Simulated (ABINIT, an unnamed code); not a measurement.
## How the form of the self-energy moves the gap of SrClF (P4/nmm)

How much does the gap of SrClF (P4/nmm) depend on the approximation to the self-energy?

Method: LDA and many-body steps on it, plane waves, in ABINIT 10.8.3.

This is a report of a sequence of runs, with most program output left out.

**1. Starting point**

The structure is tetragonal, space group P4/nmm (No. 129). The conventional cell has a = 4.126 Å, b = 4.126 Å, c = 6.958 Å, α = 90.00°, β = 90.00°, γ = 90.00°. Nearest to Sr lie 4 F at 2.49 Å and 6 Cl at 3.07 to 3.89 Å. Cl has 6 Sr at 3.07 to 3.89 Å nearest. F has 4 Sr at 2.49 Å nearest. Farther neighbours and most contacts between anions are not listed.

The cell and positions come from the Crystallography Open Database and are kept as given unless a step says otherwise.

**2. Empty states on the mesh, 4×4×2 mesh, 320 bands**

This step: ABINIT 10.8.3; DFT, LDA, plane waves, norm-conserving pseudopotentials.

The sums over transitions need many empty states on a uniform mesh; this step solves for them.

Input file run.abi:

```
acell 3*1.0 Angstrom
rprim 
  4.125900000000 0.000000000000 0.000000000000
  0.000000000000 4.125900000000 0.000000000000
  0.000000000000 0.000000000000 6.957900000000
ntypat 3
znucl 38 17 9
natom 6
typat 1 1 2 2 3 3
xred 
  0.500000000000 0.000000000000 0.201500000000
  0.000000000000 0.500000000000 0.798500000000
  0.500000000000 0.000000000000 0.642900000000
  0.000000000000 0.500000000000 0.357100000000
  0.000000000000 0.000000000000 0.000000000000
  0.500000000000 0.500000000000 0.000000000000
pp_dirpath "pseudos"
pseudos "Sr.upf, Cl.upf, F.upf"
ecut 36
ngkpt 4 4 2
nshiftk 1
shiftk 0 0 0
kptopt 1
chksymbreak 0
iscf -2
irdden 1
istwfk *1
nband 320
nbdbuf 28
tolwfr 1e-09
nstep 60
prtvol 0
indata_prefix "in"
outdata_prefix "out"
tmpdata_prefix "tmp"
```

Command:

```sh
> OMP_NUM_THREADS=1 mpirun -n 4 abinit run.abi > log
```

Run time: 8.9 min. Hardware: 4 MPI ranks of Arm Neoverse V1, shared host; peak memory 0.81 GiB.

This step gave:

```yaml
gap: 5.614 eV
k_of_the_valence_top: 0, 0, 0
k_of_the_conduction_bottom: 0, 0, 0
least_direct_gap: 5.614 eV
k_points_computed: 12
lowest_point_of_the_top_converged_band_above_the_valence_top: 91.2569 eV
```

On this mesh the gap is 5.614 eV.

The density comes from a self-consistent run that is not shown.

**3. Screening, 4×4×2 mesh, 133 bands, screening to 141.5 eV**

The RPA dielectric matrix is built and inverted for each q.

This step: RPA screening on LDA, plane waves, norm-conserving pseudopotentials.

run.abi: that of step 2 with these lines changed.

```diff
@@ -24,10 +24,11 @@
 chksymbreak 0
-iscf -2
-irdden 1
 istwfk *1
-nband 320
-nbdbuf 28
-tolwfr 1e-09
-nstep 60
-prtvol 0
+occopt 1
+irdwfk 1
+optdriver 3
+nband 133
+ecuteps 5.2
+inclvkb 2
+awtr 1
+symchi 1
 indata_prefix "in"
```

The job ended after 4 min (4 MPI ranks; peak memory 2.5 GiB).

Numbers from this step:

| Property | Result |
| --- | --- |
| ε∞ with local fields, on this mesh, along the program's q direction | 2.851 |
| the same without local fields | 3.260 |
| plasma frequency | 23.64 eV |
| plane waves in the screening matrix | 437 |

Local fields lower ε∞ by 13 %. On a Γ-centred mesh this coarse the value itself is usually too large, while a short band sum pulls it down.

**4. G0W0, Godby-Needs plasmon pole**

The self-energy is evaluated for the states that the input lists, and the levels follow from it, in one-shot runs by the linearised quasiparticle equation.

This step: G0W0 on LDA, plane waves, norm-conserving pseudopotentials.

run.abi: that of step 3 with these lines changed.

```diff
@@ -27,8 +27,15 @@
 irdwfk 1
-optdriver 3
+optdriver 4
 nband 133
+gwcalctyp 0
+ecutsigx 36
+symsigma 1
+nkptgw 1
+kptgw 
+  0.0000000000 0.0000000000 0.0000000000
+bdgw 
+  23 26
 ecuteps 5.2
-inclvkb 2
-awtr 1
-symchi 1
+irdscr 1
+ppmodel 1
 indata_prefix "in"
```

Run time: 20 s. Hardware: 4 MPI ranks; peak memory 2.1 GiB; 79 s of CPU time.

This step gave:

```yaml
g0w0_gap_on_the_points_computed: 8.753 eV
starting_gap_on_the_mesh: 5.614 eV
k_of_the_valence_top: 0, 0, 0
k_of_the_conduction_bottom: 0, 0, 0
z_at_the_valence_top: 0.819
z_at_the_conduction_bottom: 0.861
least_direct_g0w0_gap_on_the_computed_points: 8.753 eV
```

The gap on the mesh goes from 5.61 eV to 8.75 eV, a correction of +3.14 eV.

**5. G0W0, Engel-Farid plasmon pole**

run.abi: that of step 4 with these lines changed.

```diff
@@ -39,3 +39,3 @@
 irdscr 1
-ppmodel 1
+ppmodel 4
 indata_prefix "in"
```

It took 15 s on 4 MPI ranks; peak memory 1.5 GiB.

Numbers from this step:

```
G0W0 gap on the points computed              : 8.778 eV
starting gap on the mesh                     : 5.614 eV
k of the valence top                         : 0, 0, 0
k of the conduction bottom                   : 0, 0, 0
Z at the valence top                         : 0.822
Z at the conduction bottom                   : 0.871
least direct G0W0 gap on the computed points : 8.778 eV
```

Against G0W0 in ABINIT (4×4×2 mesh, 133 bands, screening to 141.5 eV, Godby-Needs plasmon pole), the gap moves by +0.025 eV.

**6. G0W0, Hybertsen-Louie plasmon pole**

run.abi: that of step 5 with these lines changed.

```diff
@@ -39,3 +39,3 @@
 irdscr 1
-ppmodel 4
+ppmodel 2
 indata_prefix "in"
```

The job ended after 20 s (4 MPI ranks; peak memory 2.1 GiB; 78 s of CPU time).

Numbers from this step:

* G0W0 gap on the points computed: 8.916 eV
* starting gap on the mesh: 5.614 eV
* k of the valence top: 0, 0, 0
* k of the conduction bottom: 0, 0, 0
* least direct G0W0 gap on the computed points: 8.916 eV

Against G0W0 in ABINIT (4×4×2 mesh, 133 bands, screening to 141.5 eV, Godby-Needs plasmon pole), the gap moves by +0.163 eV.

**7. One-shot Hartree-Fock**

This step: one-shot Hartree-Fock on LDA, plane waves, norm-conserving pseudopotentials.

run.abi: that of step 6 with these lines changed.

```diff
@@ -28,4 +28,4 @@
 optdriver 4
-nband 133
-gwcalctyp 0
+nband 28
+gwcalctyp 5
 ecutsigx 36
@@ -37,5 +37,4 @@
   23 26
-ecuteps 5.2
-irdscr 1
-ppmodel 2
+ixc_sigma 40
+fftgw 31
 indata_prefix "in"
```

The job ended after 4.6 s (4 MPI ranks; peak memory 0.49 GiB; 18 s of CPU time).

This step gave:

```yaml
quasiparticle_gap_on_the_points_computed: 15.08 eV
starting_gap_on_the_mesh: 5.614 eV
k_of_the_valence_top: 0, 0, 0
k_of_the_conduction_bottom: 0, 0, 0
least_direct_quasiparticle_gap_on_the_computed_points: 15.08 eV
```

Against G0W0 in ABINIT (4×4×2 mesh, 133 bands, screening to 141.5 eV, Godby-Needs plasmon pole), the gap moves by +6.322 eV.

**8. Screening, 4×4×2 mesh, 133 bands, screening to 141.5 eV**

This step: RPA screening on LDA, plane waves, norm-conserving pseudopotentials.

run.abi: that of step 7 with these lines changed.

```diff
@@ -27,14 +27,14 @@
 irdwfk 1
-optdriver 4
-nband 28
-gwcalctyp 5
-ecutsigx 36
-symsigma 1
-nkptgw 1
-kptgw 
-  0.0000000000 0.0000000000 0.0000000000
-bdgw 
-  23 26
-ixc_sigma 40
-fftgw 31
+optdriver 3
+nband 133
+ecuteps 5.2
+inclvkb 2
+awtr 1
+symchi 1
+gwcalctyp 2
+nfreqre 16
+freqremax 40 eV
+nfreqim 8
+spmeth 1
+nomegasf 120
 indata_prefix "in"
```

It took 6.3 min on 4 MPI ranks; peak memory 3.6 GiB.

Numbers from this step:

- ε∞ with local fields, on this mesh, along the program's q direction: 2.853
- the same without local fields: 3.263
- plasma frequency: 23.64 eV
- plane waves in the screening matrix: 437

**9. G0W0, contour deformation**

This step: G0W0 on LDA, plane waves, norm-conserving pseudopotentials.

run.abi: that of step 8 with these lines changed.

```diff
@@ -27,14 +27,14 @@
 irdwfk 1
-optdriver 3
+optdriver 4
 nband 133
+gwcalctyp 2
+ecutsigx 36
+symsigma 1
+nkptgw 1
+kptgw 
+  0.0000000000 0.0000000000 0.0000000000
+bdgw 
+  23 26
 ecuteps 5.2
-inclvkb 2
-awtr 1
-symchi 1
-gwcalctyp 2
-nfreqre 16
-freqremax 40 eV
-nfreqim 8
-spmeth 1
-nomegasf 120
+irdscr 1
 indata_prefix "in"
```

The job ended after 14 s (4 MPI ranks; peak memory 3.2 GiB; 54 s of CPU time).

Numbers from this step:

* G0W0 gap on the points computed: 8.675 eV
* starting gap on the mesh: 5.614 eV
* k of the valence top: 0, 0, 0
* k of the conduction bottom: 0, 0, 0
* least direct G0W0 gap on the computed points: 8.675 eV

Against G0W0 in ABINIT (4×4×2 mesh, 133 bands, screening to 141.5 eV, Godby-Needs plasmon pole), the gap moves by −0.078 eV.

**10. The runs together**

Times are wall times on 4 MPI ranks of Arm Neoverse V1, shared host, good to a factor of about two. A run's time includes the screening step that it read.

| run | mesh | bands | screening cutoff (eV) | DFT gap (eV) | gap on the mesh (eV) | direct (eV) | ε∞ used | time |
| --- | --- | --- | --- | --- | --- | --- | --- | --- |
| G0W0, Godby-Needs plasmon pole | 4×4×2 | 133 | 141.5 | 5.614 | 8.753 | 8.753 | 2.85 | 4.3 min |
| G0W0, Engel-Farid plasmon pole | 4×4×2 | 133 | 141.5 | 5.614 | 8.778 | 8.778 | 2.85 | 4.3 min |
| G0W0, Hybertsen-Louie plasmon pole | 4×4×2 | 133 | 141.5 | 5.614 | 8.916 | 8.916 | 2.85 | 4.3 min |
| one-shot Hartree-Fock | 4×4×2 | - | - | 5.614 | 15.075 | 15.075 | - | 4.6 s |
| G0W0, contour deformation | 4×4×2 | 133 | 141.5 | 5.614 | 8.675 | 8.675 | 2.85 | 6.5 min |

**11. What came out**

| Property | Result |
| --- | --- |
| G0W0, Godby-Needs plasmon pole | 8.753 eV |
| G0W0, Engel-Farid plasmon pole | 8.778 eV |
| G0W0, Hybertsen-Louie plasmon pole | 8.916 eV |
| one-shot Hartree-Fock | 15.075 eV |
| G0W0, contour deformation | 8.675 eV |
| known limits | not at the basis limit; no spin-orbit coupling; coarse k mesh |

What this shows: G0W0, Engel-Farid plasmon pole: +0.025 eV against G0W0, Godby-Needs plasmon pole. G0W0, Hybertsen-Louie plasmon pole: +0.163 eV against G0W0, Godby-Needs plasmon pole. One-shot Hartree-Fock: +6.322 eV against G0W0, Godby-Needs plasmon pole. G0W0, contour deformation: −0.078 eV against G0W0, Godby-Needs plasmon pole. Bare exchange alone opens the gap to 15.08 eV; against G0W0, correlation takes back 6.32 eV. Bands and cutoff are finite, so the gap is not at the basis limit. The miss can reach some tenths of an eV and take either sign; the mesh is an error of its own. In the G0W0 runs levels were corrected at 1 k point alone, so a gap called «on the mesh» is the least over those, and an edge elsewhere would be missed. The 4×4×2 mesh is coarse for this cell, which bears on the long-range parts of exchange and screening. The many-body steps are scalar-relativistic: spin-orbit coupling is not in them.

[Paths, hosts, dates, memory and timing lines, banners, echoed tables and standing remarks are left out of the program output.]

[Logs are printed without paths, hosts, clocks, repeated set-up lines and the standing remarks that a program may print on its own settings, such as how far it seeks lower states.]

[Runs of the session that timed out or met a known fault of the program may be left out.]

[Hosts, paths, dates, database ids (printed as entryN), source tags and the programs' standing remarks are cut or masked in the printed files.]

[G0W0 gaps are taken among the corrected bands and points alone; a level outside them can change the order at an edge.]

[Where the unnamed code stands beside ABINIT at settings called matched, ABINIT's density can come from a denser mesh and the files from another edition; pairs whose starting gaps differed by over 0.03 eV were left out, so agreement reads better than it is.]
